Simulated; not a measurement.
# CuI: which shell does photoemission see at 21.2 and 40.8 eV? (PBEsol)

The valence band of CuI mixes several shells. Work out by hand which one leads the spectrum's area at each photon energy.

Filled states come from the projected DOS of the program (PBEsol, plane waves); cross sections σ and asymmetry parameters β are those of free atoms in a Dirac–Hartree–Slater calculation. A shell's area is states × σ × angular factor, which is 1 + β·P₂(cos θ) for linear light, with θ = 54.7° from the polarisation and P₂ = 0.001.

**At 21.2 eV** (states counted from 11.2 eV below the zero; other shells add 0.097 to the products' sum of 72.4):

```
shell  filled states a cell  cross section (Mb an electron)      β  angular factor  product  share by hand (%)  share in the simulated spectrum (%)
 I 5p                 21.39                            1.91   1.90            1.00     40.8                 56                                   56
Cu 3d                 39.52                           0.796  -0.20            1.00     31.4                 43                                   43
```

**At 40.8 eV** (states counted from 15.7 eV below the zero; other shells add 0.48 to the products' sum of 44.2):

| shell | filled states a cell | cross section (Mb an electron) | β | angular factor | product | share by hand (%) | share in the simulated spectrum (%) |
| --- | --- | --- | --- | --- | --- | --- | --- |
| I 5p | 21.40 | 0.194 | 1.36 | 1.00 | 4.15 | 9 | 9 |
| Cu 3d | 39.64 | 0.999 | 0.10 | 1.00 | 39.6 | 90 | 90 |

I 5p leads at 21.2 eV and Cu 3d at 40.8 eV. Between the two energies σ of I 5p changes by a factor 0.10 and that of Cu 3d by 1.3, so their ratio moves 12-fold in favour of the second. The simulated spectrum uses the same rule on the energy-resolved DOS, so the two share columns agree within a few points.

Only crystals where the two columns agree within 4 points and the lead is clear are worked in this form. Free-atom cross sections ignore the solid's final states, no escape depth or background enters, and the count of states a shell hangs on the projection.

Cost of the run (SCF, bands and DOS, PBEsol, CuI, 8 atoms, k-mesh 8×4×4, cutoff 420 eV, dense mesh 12×6×8): 2.7 min of wall time on 4 threads of Intel Xeon Platinum 8259CL at 2.50GHz (Skylake/Cascade Lake), shared host.

[Logs are printed without paths, hosts, clocks, repeated set-up lines and the standing remarks that a program may print on its own settings, such as how far it seeks lower states.]
